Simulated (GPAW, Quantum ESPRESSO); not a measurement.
# Near-edge structure at the Zn K edge of ZnO (zincite, P6_3mc), part 2 of 3

Aim: the Zn K edge of ZnO (zincite, P6_3mc) by two routes, a Lanczos recursion (XSpectra) and a sum over empty bands (GPAW), to see which features are robust.

Quantum ESPRESSO 7.5 and GPAW 26.7.0; core-hole supercells, plane-wave PAW PBE.

So far. Step 9 (Supercell with XCH, Zn atom 1 (Quantum ESPRESSO)): The time allowed ran out, so this step gives no result. Step 10 (The field without a hole (GPAW)): The mesh shows a gap of 0.77 eV, so the hole is first treated in a charged cell, without the excited electron.

**11. Spectrum without a core hole, Zn atom 1 (GPAW)**

This cheap baseline ignores the attraction of the hole: it shows the absorber's empty states as they are in the ground state. The data set with a hole of occupation 0 only carries the core orbital.

xas.py reads:

```python
import numpy as np
from ase import Atoms
from ase.parallel import parprint, paropen
from gpaw import GPAW, PW, FermiDirac, Mixer, MixerDif, setup_paths
from gpaw.test import gen
setup_paths.insert(0, '.')
gen('Zn', name='nch1s', xcname='PBE', corehole=(1, 0, 0), write_xml=True)
from gpaw.mpi import world
world.barrier()

atoms = Atoms('Zn2O2',
    cell=[[3.249308, 0, 0],
     [-1.624654, 2.81398327, 0],
     [0, 0, 5.205709]],
    scaled_positions=[[0.66666667, 0.33333333, 0],
     [0.33333333, 0.66666667, 0.5],
     [0.33333333, 0.66666667, 0.87901],
     [0.66666667, 0.33333333, 0.37901]],
    pbc=True)
atoms.calc = calc = GPAW(legacy_gpaw=True, mode=PW(500, force_complex_dtype=True), xc='PBE', setups={0: 'nch1s'},
    kpts={'size': (9, 9, 5), 'gamma': True}, occupations=FermiDirac(0.02),
    charge=0, mixer=Mixer(0.1, 5, 50), maxiter=150,
    convergence={'density': 0.0001, 'eigenstates': 1e-6}, txt='scf.txt')
energy = atoms.get_potential_energy() + calc.get_reference_energy()
ef = calc.get_fermi_level()
out = dict(energy=energy, fermi=ef, forces=atoms.get_forces().tolist())
parprint(f'all-electron energy {energy:.4f} eV, Fermi level {ef:.4f} eV')
ev = np.array([[calc.get_eigenvalues(k, s) for k in range(len(calc.get_ibz_k_points()))] for s in range(calc.get_number_of_spins())])
out['homo'], out['lumo'], out['counts'] = ev[ev < ef].max(), ev[ev > ef].min(), sorted(set((ev < ef).sum((0, 2)).tolist()))
out['filled'] = (ev[:, 0] < ef).sum(1).tolist()

from ase.units import Ha
from gpaw.xas import dipole_matrix_elements
nb = int(calc.get_number_of_electrons() / 2) + 32
top = nb
nscf = calc.fixed_density(kpts={'size': (7, 7, 4), 'gamma': True},
    convergence={'eigenstates': 1.0}, txt='nscf.txt')
nscf.diagonalize_full_hamiltonian(nbands=nb)
cell = atoms.cell.array
ops = [cell.T @ U.T @ np.linalg.inv(cell.T) for U in nscf.wfs.kd.symmetry.op_scc]
filled = [18]  # bands filled in the ground state, by spin
E = np.arange(-25, 34, 0.1)
fwhm = np.interp(E, [4, 25], [1.67, 3.5])
Y, X, zero, highest = 0, 0, 1e9, 1e9
for spin in range(nscf.get_number_of_spins()):
    wfs = nscf.wfs
    mine = wfs.bd.get_slice()  # this rank's bands
    A = dipole_matrix_elements(wfs.setups[0])
    eps = np.zeros((wfs.kd.nibzkpts, nb))
    d = np.zeros((3, A.shape[1], wfs.kd.nibzkpts, nb), complex)
    for kpt in wfs.kpt_u:
        if kpt.s == spin and 0 in kpt.P_ani:
            eps[kpt.k, mine] = kpt.eps_n * Ha
            d[:, :, kpt.k, mine] = (kpt.weight * wfs.nspins / 2) ** 0.5 * np.inner(A, kpt.P_ani[0])
    world.sum(eps)
    world.sum(d)
    T = np.einsum('amkn,bmkn->abkn', d, d.conj()).real
    T = sum(np.einsum('ai,ijkn,bj->abkn', R, T, R) for R in ops) / len(ops)
    empty = np.ones_like(eps, bool) & (np.arange(nb) >= filled[spin])
    zero, highest = min(zero, eps[empty].min()), min(highest, eps[:, top - 1].min())
    lines = [(eps, T, empty)] if spin == 0 else lines + [(eps, T, empty)]
for eps, T, empty in lines:
    f = np.einsum('aakn->akn', T).reshape(3, -1)
    x = eps.ravel() - zero
    w = np.interp(x, E, fwhm) / 2.35482
    g = np.exp(-0.5 * ((E[:, None] - x) / w) ** 2) / (w * (2 * np.pi) ** 0.5)
    Y = Y + (f * empty.ravel()) @ g.T
    X = X + (f * ~empty.ravel()) @ g.T
out.update(E=E.round(2).tolist(), xas=Y.tolist(), xes=X.tolist(), zero=zero, valid=highest - zero, nk=len(eps), nb=nb)
for i in range(0, len(E), 10):
    parprint(f'{E[i]:7.2f}', *(f'{v:10.3e}' for v in Y[:, i]))
import json
with paropen('out.json', 'w') as f:
    json.dump(out, f)
```

The run is started by

```bash
> OMP_NUM_THREADS=1 mpirun -n 4 gpaw python xas.py
```

The Zn K spectrum, Zn atom 1, no core hole (energy from the lowest empty level; intensity scaled to a mean of 1 over the first 20 eV; polarised curves are means over the symmetry-equivalent atoms):

```csv
E (eV),isotropic,ε ⊥ c,ε ∥ c
-2.00,0.00,0.00,0.00
-1.25,0.00,0.00,0.00
-0.50,0.00,0.00,0.00
0.25,0.00,0.00,0.00
1.00,0.01,0.01,0.01
1.75,0.02,0.03,0.02
2.50,0.06,0.06,0.05
3.25,0.12,0.12,0.11
4.00,0.23,0.24,0.22
4.75,0.35,0.36,0.33
5.50,0.43,0.46,0.38
6.25,0.50,0.54,0.42
7.00,0.60,0.60,0.60
7.75,0.72,0.63,0.91
8.50,0.82,0.64,1.19
9.25,1.00,0.75,1.50
10.00,1.32,1.08,1.80
10.75,1.70,1.64,1.83
11.50,2.10,2.35,1.60
12.25,2.44,2.98,1.37
13.00,2.52,3.08,1.41
13.75,2.29,2.55,1.76
14.50,1.92,1.84,2.07
15.25,1.56,1.33,2.01
16.00,1.24,1.04,1.64
16.75,1.01,0.89,1.25
17.50,0.89,0.81,1.05
18.25,0.87,0.80,1.02
19.00,0.94,0.85,1.11
19.75,1.08,0.96,1.31
20.50,1.24,1.10,1.52
21.25,1.37,1.23,1.64
22.00,1.42,1.33,1.61
22.75,1.41,1.39,1.46
23.50,1.38,1.43,1.27
24.25,1.36,1.48,1.12
25.00,1.35,1.51,1.04
25.75,1.34,1.50,1.01
26.50,1.30,1.43,1.03
27.25,1.26,1.33,1.11
28.00,1.23,1.24,1.21
28.75,1.22,1.18,1.30
29.50,1.22,1.17,1.32
30.25,1.19,1.15,1.27
31.00,1.12,1.11,1.15
31.75,1.02,1.03,1.00
```

Main maxima below 30 eV (height): 12.8 eV (2.54) and 22.2 eV (1.42). 

The same matrix elements for filled bands give the Zn K emission of Zn atom 1 (ground-state approximation; energy from the lowest empty level, largest value 1):

```
E (eV)  emission
-24.00      0.00
-23.25      0.00
-22.50      0.00
-21.75      0.00
-21.00      0.00
-20.25      0.00
-19.50      0.04
-18.75      0.15
-18.00      0.21
-17.25      0.10
-16.50      0.02
-15.75      0.00
-15.00      0.00
-14.25      0.00
-13.50      0.00
-12.75      0.00
-12.00      0.00
-11.25      0.00
-10.50      0.00
 -9.75      0.00
 -9.00      0.00
 -8.25      0.01
 -7.50      0.11
 -6.75      0.35
 -6.00      0.45
 -5.25      0.30
 -4.50      0.29
 -3.75      0.51
 -3.00      0.84
 -2.25      1.00
 -1.50      0.74
 -0.75      0.28
  0.00      0.05
  0.75      0.00
  1.50      0.00
  2.25      0.00
  3.00      0.00
```

Emission maxima: -18.2 eV (0.22), -6.2 eV (0.46) and -2.2 eV (1.00).

**12. Supercell without a hole, the energy reference (GPAW)**

Total energies of two programs can't be mixed, so the cell and mesh of GPAW's hole run get a reference energy of their own.

scf.py reads:

```python
import numpy as np
from ase import Atoms
from ase.parallel import parprint, paropen
from gpaw import GPAW, PW, FermiDirac, Mixer, MixerDif, setup_paths
from gpaw.test import gen
setup_paths.insert(0, '.')
gen('Zn', name='nch1s', xcname='PBE', corehole=(1, 0, 0), write_xml=True)
from gpaw.mpi import world
world.barrier()

atoms = Atoms('Zn16O16',
    cell=[[-4.873962, 2.81398327, 5.205709],
     [4.873962, -2.81398327, 5.205709],
     [3.249308, 5.62796655, 5.205709]],
    scaled_positions=[[0.79166667, 0.95833333, 0.25],
     [0.29166667, 0.45833333, 0.25],
     [0.41666667, 0.08333333, 0.5],
     [0.91666667, 0.58333333, 0.5],
     [0.04166667, 0.20833333, 0.75],
     [0.54166667, 0.70833333, 0.75],
     [0.66666667, 0.33333333, 0],
     [0.16666667, 0.83333333, 0],
     [0.20833333, 0.04166667, 0.25],
     [0.70833333, 0.54166667, 0.25],
     [0.83333333, 0.16666667, 0.5],
     [0.33333333, 0.66666667, 0.5],
     [0.45833333, 0.29166667, 0.75],
     [0.95833333, 0.79166667, 0.75],
     [0.08333333, 0.41666667, 0],
     [0.58333333, 0.91666667, 0],
     [0.39783833, 0.23117167, 0.25],
     [0.89783833, 0.73117167, 0.25],
     [0.02283833, 0.35617167, 0.5],
     [0.52283833, 0.85617167, 0.5],
     [0.64783833, 0.48117167, 0.75],
     [0.14783833, 0.98117167, 0.75],
     [0.27283833, 0.60617167, 0],
     [0.77283833, 0.10617167, 0],
     [0.98117167, 0.14783833, 0.25],
     [0.48117167, 0.64783833, 0.25],
     [0.60617167, 0.27283833, 0.5],
     [0.10617167, 0.77283833, 0.5],
     [0.23117167, 0.39783833, 0.75],
     [0.73117167, 0.89783833, 0.75],
     [0.85617167, 0.52283833, 0],
     [0.35617167, 0.02283833, 0]],
    pbc=True)
atoms.calc = calc = GPAW(legacy_gpaw=True, mode=PW(500, force_complex_dtype=True), xc='PBE', setups={0: 'nch1s'},
    kpts={'size': (3, 3, 3), 'gamma': True}, occupations=FermiDirac(0.02),
    charge=0, mixer=Mixer(0.1, 5, 50), maxiter=150,
    convergence={'density': 0.0001, 'eigenstates': 1e-6}, txt='scf.txt')
energy = atoms.get_potential_energy() + calc.get_reference_energy()
ef = calc.get_fermi_level()
out = dict(energy=energy, fermi=ef, forces=atoms.get_forces().tolist())
parprint(f'all-electron energy {energy:.4f} eV, Fermi level {ef:.4f} eV')
ev = np.array([[calc.get_eigenvalues(k, s) for k in range(len(calc.get_ibz_k_points()))] for s in range(calc.get_number_of_spins())])
out['homo'], out['lumo'], out['counts'] = ev[ev < ef].max(), ev[ev > ef].min(), sorted(set((ev < ef).sum((0, 2)).tolist()))
out['filled'] = (ev[:, 0] < ef).sum(1).tolist()
import json
with paropen('out.json', 'w') as f:
    json.dump(out, f)
```

The run is started by

```bash
> OMP_NUM_THREADS=1 mpirun -n 4 gpaw python scf.py
```

Reference energy: -814575.848 eV with the cores included.

**13. Spectrum with FCH, Zn atom 1 (GPAW)**

The holes are 7.7 Å apart. The excited electron is left out and a uniform background balances the charge. After the field has converged, empty bands are computed with the density fixed and the dipole matrix elements are summed.

Edit xas.py of step 11 so:

```diff
@@ -6,3 +6,3 @@
 setup_paths.insert(0, '.')
-gen('Zn', name='nch1s', xcname='PBE', corehole=(1, 0, 0), write_xml=True)
+gen('Zn', name='fch1s', xcname='PBE', corehole=(1, 0, 1), write_xml=True)
 from gpaw.mpi import world
@@ -10,13 +10,41 @@
 
-atoms = Atoms('Zn2O2',
-    cell=[[3.249308, 0, 0],
-     [-1.624654, 2.81398327, 0],
-     [0, 0, 5.205709]],
-    scaled_positions=[[0.66666667, 0.33333333, 0],
+atoms = Atoms('Zn16O16',
+    cell=[[-4.873962, 2.81398327, 5.205709],
+     [4.873962, -2.81398327, 5.205709],
+     [3.249308, 5.62796655, 5.205709]],
+    scaled_positions=[[0.79166667, 0.95833333, 0.25],
+     [0.29166667, 0.45833333, 0.25],
+     [0.41666667, 0.08333333, 0.5],
+     [0.91666667, 0.58333333, 0.5],
+     [0.04166667, 0.20833333, 0.75],
+     [0.54166667, 0.70833333, 0.75],
+     [0.66666667, 0.33333333, 0],
+     [0.16666667, 0.83333333, 0],
+     [0.20833333, 0.04166667, 0.25],
+     [0.70833333, 0.54166667, 0.25],
+     [0.83333333, 0.16666667, 0.5],
      [0.33333333, 0.66666667, 0.5],
-     [0.33333333, 0.66666667, 0.87901],
-     [0.66666667, 0.33333333, 0.37901]],
+     [0.45833333, 0.29166667, 0.75],
+     [0.95833333, 0.79166667, 0.75],
+     [0.08333333, 0.41666667, 0],
+     [0.58333333, 0.91666667, 0],
+     [0.39783833, 0.23117167, 0.25],
+     [0.89783833, 0.73117167, 0.25],
+     [0.02283833, 0.35617167, 0.5],
+     [0.52283833, 0.85617167, 0.5],
+     [0.64783833, 0.48117167, 0.75],
+     [0.14783833, 0.98117167, 0.75],
+     [0.27283833, 0.60617167, 0],
+     [0.77283833, 0.10617167, 0],
+     [0.98117167, 0.14783833, 0.25],
+     [0.48117167, 0.64783833, 0.25],
+     [0.60617167, 0.27283833, 0.5],
+     [0.10617167, 0.77283833, 0.5],
+     [0.23117167, 0.39783833, 0.75],
+     [0.73117167, 0.89783833, 0.75],
+     [0.85617167, 0.52283833, 0],
+     [0.35617167, 0.02283833, 0]],
     pbc=True)
-atoms.calc = calc = GPAW(legacy_gpaw=True, mode=PW(500, force_complex_dtype=True), xc='PBE', setups={0: 'nch1s'},
-    kpts={'size': (9, 9, 5), 'gamma': True}, occupations=FermiDirac(0.02),
+atoms.calc = calc = GPAW(legacy_gpaw=True, mode=PW(500, force_complex_dtype=True), xc='PBE', setups={0: 'fch1s'},
+    kpts={'size': (3, 3, 3), 'gamma': True}, occupations=FermiDirac(0.02),
     charge=0, mixer=Mixer(0.1, 5, 50), maxiter=150,
@@ -33,11 +61,10 @@
 from gpaw.xas import dipole_matrix_elements
-nb = int(calc.get_number_of_electrons() / 2) + 32
-top = nb
-nscf = calc.fixed_density(kpts={'size': (7, 7, 4), 'gamma': True},
-    convergence={'eigenstates': 1.0}, txt='nscf.txt')
-nscf.diagonalize_full_hamiltonian(nbands=nb)
+nb = int(calc.get_number_of_electrons() / 2) + 229
+top, nb = nb, nb + 8 + nb // 12
+nscf = calc.fixed_density(kpts={'size': (3, 3, 3), 'gamma': True}, nbands=nb,
+    convergence={'bands': top, 'eigenstates': 5e-3}, maxiter=60, txt='nscf.txt')
 cell = atoms.cell.array
 ops = [cell.T @ U.T @ np.linalg.inv(cell.T) for U in nscf.wfs.kd.symmetry.op_scc]
-filled = [18]  # bands filled in the ground state, by spin
-E = np.arange(-25, 34, 0.1)
+filled = [144]  # bands filled in the ground state, by spin
+E = np.arange(-6, 34, 0.1)
 fwhm = np.interp(E, [4, 25], [1.67, 3.5])
```

The run is started by

```bash
> OMP_NUM_THREADS=1 mpirun -n 4 gpaw python xas.py
```

The Zn K spectrum, Zn atom 1, full core hole (charged cell) (energy from the lowest empty level; intensity scaled to a mean of 1 over the first 20 eV; polarised curves are means over the symmetry-equivalent atoms):

| E (eV) | isotropic | ε ⊥ c | ε ∥ c |
| --- | --- | --- | --- |
| -2.0 | 0.00 | 0.00 | 0.00 |
| -1.5 | 0.00 | 0.00 | 0.00 |
| -1.0 | 0.00 | 0.00 | 0.00 |
| -0.5 | 0.00 | 0.00 | 0.00 |
| 0.0 | 0.00 | 0.00 | 0.00 |
| 0.5 | 0.00 | 0.00 | 0.00 |
| 1.0 | 0.01 | 0.01 | 0.01 |
| 1.5 | 0.02 | 0.02 | 0.02 |
| 2.0 | 0.05 | 0.05 | 0.05 |
| 2.5 | 0.11 | 0.11 | 0.10 |
| 3.0 | 0.21 | 0.22 | 0.20 |
| 3.5 | 0.39 | 0.40 | 0.36 |
| 4.0 | 0.63 | 0.64 | 0.59 |
| 4.5 | 0.87 | 0.89 | 0.83 |
| 5.0 | 1.05 | 1.07 | 1.00 |
| 5.5 | 1.15 | 1.16 | 1.13 |
| 6.0 | 1.21 | 1.19 | 1.26 |
| 6.5 | 1.28 | 1.19 | 1.46 |
| 7.0 | 1.33 | 1.16 | 1.67 |
| 7.5 | 1.35 | 1.13 | 1.80 |
| 8.0 | 1.37 | 1.13 | 1.87 |
| 8.5 | 1.47 | 1.25 | 1.91 |
| 9.0 | 1.65 | 1.51 | 1.91 |
| 9.5 | 1.85 | 1.90 | 1.77 |
| 10.0 | 2.02 | 2.27 | 1.51 |
| 10.5 | 2.09 | 2.51 | 1.23 |
| 11.0 | 2.06 | 2.57 | 1.04 |
| 11.5 | 1.94 | 2.42 | 0.97 |
| 12.0 | 1.75 | 2.12 | 1.01 |
| 12.5 | 1.52 | 1.71 | 1.14 |
| 13.0 | 1.31 | 1.31 | 1.32 |
| 13.5 | 1.16 | 0.99 | 1.50 |
| 14.0 | 1.04 | 0.77 | 1.59 |
| 14.5 | 0.94 | 0.65 | 1.53 |
| 15.0 | 0.83 | 0.58 | 1.34 |
| 15.5 | 0.73 | 0.55 | 1.09 |
| 16.0 | 0.66 | 0.54 | 0.88 |
| 16.5 | 0.62 | 0.55 | 0.77 |
| 17.0 | 0.62 | 0.56 | 0.74 |
| 17.5 | 0.65 | 0.60 | 0.77 |
| 18.0 | 0.71 | 0.65 | 0.82 |
| 18.5 | 0.79 | 0.73 | 0.90 |
| 19.0 | 0.88 | 0.82 | 0.99 |
| 19.5 | 0.97 | 0.92 | 1.08 |
| 20.0 | 1.06 | 1.01 | 1.15 |
| 20.5 | 1.12 | 1.09 | 1.19 |
| 21.0 | 1.16 | 1.15 | 1.18 |
| 21.5 | 1.16 | 1.17 | 1.13 |
| 22.0 | 1.14 | 1.18 | 1.05 |
| 22.5 | 1.09 | 1.16 | 0.96 |
| 23.0 | 1.04 | 1.13 | 0.87 |
| 23.5 | 1.00 | 1.10 | 0.79 |
| 24.0 | 0.96 | 1.06 | 0.74 |
| 24.5 | 0.92 | 1.02 | 0.71 |
| 25.0 | 0.88 | 0.97 | 0.70 |
| 25.5 | 0.84 | 0.91 | 0.71 |
| 26.0 | 0.80 | 0.84 | 0.72 |
| 26.5 | 0.78 | 0.79 | 0.75 |
| 27.0 | 0.76 | 0.75 | 0.78 |
| 27.5 | 0.76 | 0.72 | 0.82 |
| 28.0 | 0.76 | 0.72 | 0.85 |
| 28.5 | 0.77 | 0.73 | 0.87 |
| 29.0 | 0.78 | 0.74 | 0.87 |
| 29.5 | 0.78 | 0.75 | 0.84 |
| 30.0 | 0.77 | 0.76 | 0.79 |
| 30.5 | 0.76 | 0.76 | 0.74 |
| 31.0 | 0.73 | 0.76 | 0.68 |
| 31.5 | 0.70 | 0.74 | 0.63 |
| 32.0 | 0.67 | 0.71 | 0.59 |

Main maxima below 30 eV (height): 10.6 eV (2.09) and 21.2 eV (1.16). 

The hole costs E(hole) − E(ground) = 9685.35 eV, and the lowest empty level of the hole cell on the spectrum's mesh lies at 4.63 eV, which puts the zero at 9689.98 eV. One term is added: -30.96 eV, since the hole is spin-paired here and a spin-polarised one costs that much less in the free atom (computed apart). The photon energy is then 9659.02 eV. The tabulated edge of the element is 9659 eV. The functional and the charged cell's background leave an error of a few eV in such absolute values.

(Continued in part 3 of 3.)

[Logs are printed without paths, hosts, clocks, repeated set-up lines and the standing remarks that a program may print on its own settings, such as how far it seeks lower states.]

[Hosts, paths, dates, database ids (printed as entryN), source tags and the programs' standing remarks are cut or masked in the printed files.]

[Lists of maxima count a maximum above −3 eV only where it reaches 4 % of the highest in the window and stands out from its surroundings by 2 % of it (1.5 % where it reaches 55 %); shoulders and weaker maxima are passed over, and of the rest the first, up to two pre-edge ones and the few strongest are named.]
